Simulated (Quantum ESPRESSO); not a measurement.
# KI (Fm-3m): phonons against volume, part 2 of 8

Wanted: mode Grüneisen parameters of KI and a free-energy fit over volumes.

What experiment has found for this phase:
- volume expansion coefficient 113.7 1e-6/K near room temperature (given in “Descriptors for thermal expansion in solids”, 2017, arXiv:1701.03966)

Quantum ESPRESSO 7.5; DFT PBE, scalar-relativistic, plane waves, GBRV ultrasoft pseudopotentials.

So far. Step 2 (A first coarse run): The start is under 0.12 GPa at this level and looks like an insulator or semiconductor on this mesh.

### Step 3. Relaxation

Phonons are second derivatives about a minimum, so cell and atoms are relaxed first, inside the symmetry of the start.

File relax.in:

```
&control
   calculation = 'vc-relax'
   prefix = 'x'
   outdir = './tmp'
   pseudo_dir = './pseudo'
   tprnfor = .true.
   tstress = .true.
   forc_conv_thr = 2.0d-05
   etot_conv_thr = 1.0d-07
   nstep = 40
/
&system
   ibrav = 0
   nat = 2
   ntyp = 2
   ecutwfc = 40.0
   ecutrho = 240.0
   occupations = 'fixed'
   nbnd = 10
/
&electrons
   conv_thr = 1.0d-11
   mixing_beta = 0.7
   electron_maxstep = 100
/
&ions
/
&cell
   press_conv_thr = 0.1
/
ATOMIC_SPECIES
 K      39.0983  K.upf
 I     126.9045  I.upf
CELL_PARAMETERS angstrom
     0.000000000    3.532775000    3.532775000
     3.532775000    0.000000000    3.532775000
     3.532775000    3.532775000    0.000000000
ATOMIC_POSITIONS crystal
 K      0.000000000   0.000000000   0.000000000
 I      0.500000000   0.500000000   0.500000000
K_POINTS automatic
 6 6 6 0 0 0
```

Started as:

```sh
> OMP_NUM_THREADS=1 mpirun -n 8 pw.x -nk 8 -in relax.in > relax.out
```

The program printed:

```text
[banner, memory and clock lines left out]
Program PWSCF v.7.5

     Message from routine setup:
     using ibrav=0 with symmetry is DISCOURAGED, use correct ibrav instead

     G-vector sticks info

     bravais-lattice index     =            0
     lattice parameter (alat)  =       9.4413  a.u.
     unit-cell volume          =     595.0789 (a.u.)^3
     number of atoms/cell      =            2
     number of atomic types    =            2
     number of electrons       =        16.00
     number of Kohn-Sham states=           10
     kinetic-energy cutoff     =      40.0000  Ry
     charge density cutoff     =     240.0000  Ry
     scf convergence threshold =      1.0E-11
     mixing beta               =       0.7000
     number of iterations used =            8  plain     mixing
     energy convergence thresh.=      1.0E-07
     force convergence thresh. =      2.0E-05
     press convergence thresh. =      1.0E-01
     Exchange-correlation= SLA  PW   PBE  PBE
                           (   1   4   3   4   0   0   0)
     nstep                     =           40

     celldm(1)=   9.441258  celldm(2)=   0.000000  celldm(3)=   0.000000
     celldm(4)=   0.000000  celldm(5)=   0.000000  celldm(6)=   0.000000

     crystal axes: (cart. coord. in units of alat)
               a(1) = (   0.000000   0.707107   0.707107 )
               a(2) = (   0.707107   0.000000   0.707107 )
               a(3) = (   0.707107   0.707107   0.000000 )

     reciprocal axes: (cart. coord. in units 2 pi/alat)
               b(1) = ( -0.707107  0.707107  0.707107 )
               b(2) = (  0.707107 -0.707107  0.707107 )
               b(3) = (  0.707107  0.707107 -0.707107 )

     PseudoPot. # 1 for K  read from file:
     ./pseudo/K.upf
     Pseudo is Ultrasoft + core correction, Zval =  9.0
     Using radial grid of  841 points,  6 beta functions with:
                l(1) =   0
                l(2) =   0
                l(3) =   1
                l(4) =   1
                l(5) =   2
                l(6) =   2
     Q(r) pseudized with  6 coefficients,  rinner =    1.500   1.500   1.500
                                                       1.500   1.500

     PseudoPot. # 2 for I  read from file:
     ./pseudo/I.upf
     Pseudo is Ultrasoft + core correction, Zval =  7.0
     Using radial grid of  893 points,  6 beta functions with:
                l(1) =   0
                l(2) =   0
                l(3) =   1
                l(4) =   1
                l(5) =   2
                l(6) =   2
     Q(r) pseudized with  8 coefficients,  rinner =    1.500   1.500   1.500
                                                       1.500   1.500

     atomic species   valence    mass     pseudopotential
     K                 9.00    39.09830     K ( 1.00)
     I                 7.00   126.90450     I ( 1.00)

     48 Sym. Ops., with inversion, found

   Cartesian axes

     site n.     atom                  positions (alat units)
         1        K      tau(   1) = (   0.0000000   0.0000000   0.0000000  )
         2        I      tau(   2) = (   0.7071068   0.7071068   0.7071068  )

     number of k points=    16
                       cart. coord. in units 2pi/alat
        k(    1) = (   0.0000000   0.0000000   0.0000000), wk =   0.0092593
        k(    2) = (   0.1178511   0.1178511  -0.1178511), wk =   0.0740741
        k(    3) = (   0.2357023   0.2357023  -0.2357023), wk =   0.0740741
        k(    4) = (  -0.3535534  -0.3535534   0.3535534), wk =   0.0370370
        k(    5) = (   0.2357023   0.0000000  -0.0000000), wk =   0.0555556
        k(    6) = (   0.3535534   0.1178511  -0.1178511), wk =   0.2222222
        k(    7) = (  -0.2357023  -0.4714045   0.4714045), wk =   0.2222222
        k(    8) = (  -0.1178511  -0.3535534   0.3535534), wk =   0.2222222
        k(    9) = (   0.0000000  -0.2357023   0.2357023), wk =   0.1111111
        k(   10) = (   0.4714045   0.0000000  -0.0000000), wk =   0.0555556
        k(   11) = (  -0.1178511  -0.5892557   0.5892557), wk =   0.2222222
        k(   12) = (  -0.0000000  -0.4714045   0.4714045), wk =   0.1111111
        k(   13) = (  -0.7071068   0.0000000   0.0000000), wk =   0.0277778
        k(   14) = (  -0.2357023  -0.4714045   0.7071068), wk =   0.2222222
        k(   15) = (  -0.1178511  -0.3535534   0.5892557), wk =   0.2222222
        k(   16) = (  -0.7071068   0.2357023   0.0000000), wk =   0.1111111

     Dense  grid:    37461 G-vectors     FFT dimensions: (  48,  48,  48)

     Smooth grid:    20179 G-vectors     FFT dimensions: (  40,  40,  40)

     Check: negative core charge=   -0.000002

     Initial potential from superposition of free atoms

     starting charge      15.4965, renormalised to      16.0000
     Starting wfcs are   12 randomized atomic wfcs

     per-process dynamical memory:    43.3 Mb

     Self-consistent Calculation

     iteration #  1     ecut=    40.00 Ry     beta= 0.70
     Davidson diagonalization with overlap
     ethr =  1.00E-02,  avg # of iterations =  5.4

     Threshold (ethr) on eigenvalues was too large:
     Diagonalizing with lowered threshold

     Davidson diagonalization with overlap
     ethr =  5.75E-04,  avg # of iterations =  3.7

     total energy              =    -122.82919968 Ry
     estimated scf accuracy    <       0.08643966 Ry

     iteration #  2     ecut=    40.00 Ry     beta= 0.70
     Davidson diagonalization with overlap
     ethr =  5.40E-04,  avg # of iterations =  2.6

     total energy              =    -122.85642497 Ry
     estimated scf accuracy    <       0.00645486 Ry

     iteration #  3     ecut=    40.00 Ry     beta= 0.70
     Davidson diagonalization with overlap
     ethr =  4.03E-05,  avg # of iterations =  9.8

     total energy              =    -122.85907501 Ry
     estimated scf accuracy    <       0.00099527 Ry

     iteration #  4     ecut=    40.00 Ry     beta= 0.70
     Davidson diagonalization with overlap
     ethr =  6.22E-06,  avg # of iterations =  6.4

     total energy              =    -122.85949250 Ry
     estimated scf accuracy    <       0.00032849 Ry

     iteration #  5     ecut=    40.00 Ry     beta= 0.70
     Davidson diagonalization with overlap
     ethr =  2.05E-06,  avg # of iterations =  4.2

     total energy              =    -122.85950692 Ry
     estimated scf accuracy    <       0.00003533 Ry

     iteration #  6     ecut=    40.00 Ry     beta= 0.70
     Davidson diagonalization with overlap
     ethr =  2.21E-07,  avg # of iterations =  4.9

     total energy              =    -122.85952975 Ry
     estimated scf accuracy    <       0.00001710 Ry

     iteration #  7     ecut=    40.00 Ry     beta= 0.70
[...]
reciprocal axes: (cart. coord. in units 2 pi/alat)
               b(1) = ( -0.705177  0.705177  0.705177 )
               b(2) = (  0.705177 -0.705177  0.705177 )
               b(3) = (  0.705177  0.705177 -0.705177 )

     PseudoPot. # 1 for K  read from file:
     ./pseudo/K.upf
     Pseudo is Ultrasoft + core correction, Zval =  9.0
     Using radial grid of  841 points,  6 beta functions with:
                l(1) =   0
                l(2) =   0
                l(3) =   1
                l(4) =   1
                l(5) =   2
                l(6) =   2
     Q(r) pseudized with  6 coefficients,  rinner =    1.500   1.500   1.500
[...]
PseudoPot. # 2 for I  read from file:
     ./pseudo/I.upf
     Pseudo is Ultrasoft + core correction, Zval =  7.0
     Using radial grid of  893 points,  6 beta functions with:
                l(1) =   0
                l(2) =   0
                l(3) =   1
                l(4) =   1
                l(5) =   2
                l(6) =   2
     Q(r) pseudized with  8 coefficients,  rinner =    1.500   1.500   1.500
[...]
atomic species   valence    mass     pseudopotential
     K                 9.00    39.09830     K ( 1.00)
     I                 7.00   126.90450     I ( 1.00)

     48 Sym. Ops., with inversion, found

   Cartesian axes

     site n.     atom                  positions (alat units)
         1        K      tau(   1) = (   0.0000000   0.0000000  -0.0000000  )
         2        I      tau(   2) = (   0.7090418   0.7090418   0.7090418  )

     number of k points=    16
                       cart. coord. in units 2pi/alat
[...]
k(    9) = (  -0.0000000  -0.2350590   0.2350590), wk =   0.1111111
        k(   10) = (   0.4701181   0.0000000  -0.0000000), wk =   0.0555556
        k(   11) = (  -0.1175295  -0.5876476   0.5876476), wk =   0.2222222
        k(   12) = (  -0.0000000  -0.4701181   0.4701181), wk =   0.1111111
        k(   13) = (  -0.7051771  -0.0000000   0.0000000), wk =   0.0277778
        k(   14) = (  -0.2350590  -0.4701181   0.7051771), wk =   0.2222222
        k(   15) = (  -0.1175295  -0.3525885   0.5876476), wk =   0.2222222
        k(   16) = (  -0.7051771   0.2350590   0.0000000), wk =   0.1111111

     Dense  grid:    37509 G-vectors     FFT dimensions: (  48,  48,  48)

     Smooth grid:    20395 G-vectors     FFT dimensions: (  40,  40,  40)

     Check: negative core charge=   -0.000002

     Initial potential from superposition of free atoms

     starting charge      15.4965, renormalised to      16.0000
     Starting wfcs are   12 randomized atomic wfcs

     per-process dynamical memory:    46.0 Mb

     Self-consistent Calculation

[...]
c_bands:  1 eigenvalues not converged
     c_bands:  1 eigenvalues not converged
[...]
total energy              =    -122.85969713 Ry
[...]
iteration #  7     ecut=    40.00 Ry     beta= 0.70
     Davidson diagonalization with overlap
     ethr =  3.75E-08,  avg # of iterations =  2.9

     total energy              =    -122.85969913 Ry
     estimated scf accuracy    <       0.00000010 Ry

     iteration #  8     ecut=    40.00 Ry     beta= 0.70
     Davidson diagonalization with overlap
     ethr =  6.33E-10,  avg # of iterations =  9.7

     total energy              =    -122.85969939 Ry
     estimated scf accuracy    <       0.00000005 Ry

     iteration #  9     ecut=    40.00 Ry     beta= 0.70
     Davidson diagonalization with overlap
     ethr =  3.32E-10,  avg # of iterations =  3.2

     total energy              =    -122.85969940 Ry
     estimated scf accuracy    <          4.2E-10 Ry

     iteration # 10     ecut=    40.00 Ry     beta= 0.70
     Davidson diagonalization with overlap
     ethr =  2.60E-12,  avg # of iterations = 12.4

     total energy              =    -122.85969941 Ry
     estimated scf accuracy    <          2.6E-10 Ry

     iteration # 11     ecut=    40.00 Ry     beta= 0.70
     Davidson diagonalization with overlap
     ethr =  1.61E-12,  avg # of iterations =  2.0

     total energy              =    -122.85969941 Ry
     estimated scf accuracy    <          8.1E-13 Ry

     iteration # 12     ecut=    40.00 Ry     beta= 0.70
     Davidson diagonalization with overlap
     ethr =  1.00E-13,  avg # of iterations =  8.8

     total energy              =    -122.85969941 Ry
     estimated scf accuracy    <          2.8E-12 Ry

     iteration # 13     ecut=    40.00 Ry     beta= 0.70
     Davidson diagonalization with overlap
     ethr =  1.00E-13,  avg # of iterations =  1.9

     total energy              =    -122.85969941 Ry
     estimated scf accuracy    <          2.9E-13 Ry

     iteration # 14     ecut=    40.00 Ry     beta= 0.70
     Davidson diagonalization with overlap
     ethr =  1.00E-13,  avg # of iterations =  1.0

     End of self-consistent calculation

          k = 0.0000 0.0000 0.0000 (  2637 PWs)   bands (ev):

[...]
k = 0.1175 0.1175-0.1175 (  2583 PWs)   bands (ev):

[...]
k = 0.2351 0.2351-0.2351 (  2551 PWs)   bands (ev):

[...]
k = 0.2351 0.0000-0.0000 (  2593 PWs)   bands (ev):

[...]
k = 0.3526 0.1175-0.1175 (  2555 PWs)   bands (ev):

[...]
k =-0.2351-0.4701 0.4701 (  2554 PWs)   bands (ev):

[...]
k =-0.1175-0.3526 0.3526 (  2562 PWs)   bands (ev):

[...]
k =-0.0000-0.2351 0.2351 (  2577 PWs)   bands (ev):

   -27.2209 -10.7734 -10.7104 -10.7009  -9.0448   0.5343   1.0596   1.1001
     6.5835   7.5643

          k = 0.4701 0.0000-0.0000 (  2562 PWs)   bands (ev):

   -27.2201 -10.7574 -10.7140 -10.7140  -9.0429   0.3711   1.0142   1.0142
     6.5224   6.9777

          k =-0.1175-0.5876 0.5876 (  2562 PWs)   bands (ev):

   -27.2196 -10.7593 -10.7252 -10.7147  -9.0177   0.3484   0.7888   0.9466
     6.6467   7.5058

          k =-0.0000-0.4701 0.4701 (  2556 PWs)   bands (ev):

   -27.2196 -10.7794 -10.7317 -10.7093  -8.9769   0.3999   0.5585   0.9287
     7.2865   8.2770

          k =-0.7052-0.0000 0.0000 (  2538 PWs)   bands (ev):

   -27.2194 -10.7440 -10.7181 -10.7181  -9.0510   0.3171   0.9390   0.9390
     6.2540   7.0492

          k =-0.2351-0.4701 0.7052 (  2567 PWs)   bands (ev):

   -27.2199 -10.7818 -10.7201 -10.7099  -8.9937   0.3246   0.8394   0.9306
     7.1937   7.5472

          k =-0.1175-0.3526 0.5876 (  2556 PWs)   bands (ev):

   -27.2196 -10.7812 -10.7244 -10.7148  -8.9769   0.3485   0.6720   0.8643
     7.5626   7.9047

          k =-0.7052 0.2351 0.0000 (  2568 PWs)   bands (ev):

   -27.2194 -10.7416 -10.7379 -10.7249  -9.0091   0.4422   0.7468   0.7657
     6.9779   7.6720

     highest occupied, lowest unoccupied level (ev):     1.3004    5.2445

!    total energy              =    -122.85969941 Ry
     estimated scf accuracy    <          1.7E-14 Ry

     The total energy is the sum of the following terms:
     one-electron contribution =     -29.92723201 Ry
     hartree contribution      =      19.36900596 Ry
     xc contribution           =     -57.52768402 Ry
     ewald contribution        =     -54.77378933 Ry

     convergence has been achieved in  14 iterations

     Forces acting on atoms (cartesian axes, Ry/au):

     atom    1 type  1   force =     0.00000000   -0.00000000   -0.00000000
     atom    2 type  2   force =    -0.00000000    0.00000000    0.00000000

     Total force =     0.000000     Total SCF correction =     0.000000

     Computing stress (Cartesian axis) and pressure

          total   stress  (Ry/bohr**3)                   (kbar)     P=        0.19
   0.00000129   0.00000000  -0.00000000            0.19        0.00       -0.00
   0.00000000   0.00000129   0.00000000            0.00        0.19        0.00
  -0.00000000   0.00000000   0.00000129           -0.00        0.00        0.19

     XML data file, charge density, pseudopotentials, collected wavefunctions
```

Run time: 29 s. Hardware: 8 MPI ranks of Intel Xeon Platinum 8488C (Sapphire Rapids), shared host; 3.8 min of CPU time.

Relaxation path:

| step | energy less that of the first step (eV) | largest force (eV/Å) | volume (Å³) |
| --- | --- | --- | --- |
| 1 | 0.0000 | 0.0000 | 88.18 |
| 2 | 0.0000 | 0.0000 | 88.24 |
| 3 | -0.0001 | 0.0000 | 88.30 |
| 4 | -0.0001 | 0.0000 | 88.39 |
| 5 | -0.0002 | 0.0000 | 88.53 |
| 6 | -0.0003 | 0.0000 | 88.74 |
| 7 | -0.0003 | 0.0000 | 88.91 |
| 8 | -0.0003 | 0.0000 | 88.91 |
| 9 | -0.0023 | 0.0000 | 88.91 |

| conventional cell, symmetrised | before | after | change |
| --- | --- | --- | --- |
| a (Å) | 7.066 | 7.085 | +0.3 % |
| b (Å) | 7.066 | 7.085 | +0.3 % |
| c (Å) | 7.066 | 7.085 | +0.3 % |
| volume (Å³/atom) | 44.09 | 44.45 | +0.8 % |

The relaxed structure:

```
K I
1.0
     0.00000    3.54244    3.54244
     3.54244    0.00000    3.54244
     3.54244    3.54244    0.00000
K I
1 1
Direct
  0.00000 0.00000 0.00000
  0.50000 0.50000 0.50000
```

This step gave:

| Quantity | Value |
| --- | --- |
| volume per atom | 44.45 Å³ |
| pressure | 0.019 GPa |
| gap on the k-mesh | 3.944 eV |

After the last step pw.x solved the final cell once more on a basis chosen for it, which moves the energy without moving the atoms.

(Part 2 of 8 ends here.)

[Logs are printed without paths, hosts, clocks, repeated set-up lines and the standing remarks that a program may print on its own settings, such as how far it seeks lower states.]

[Hosts, paths, dates, database ids (printed as entryN), source tags and the programs' standing remarks are cut or masked in the printed files.]

[A step with changed settings may run another functional than the one named; its input shows which.]

[Of the runs on displaced cells, only some may be shown.]
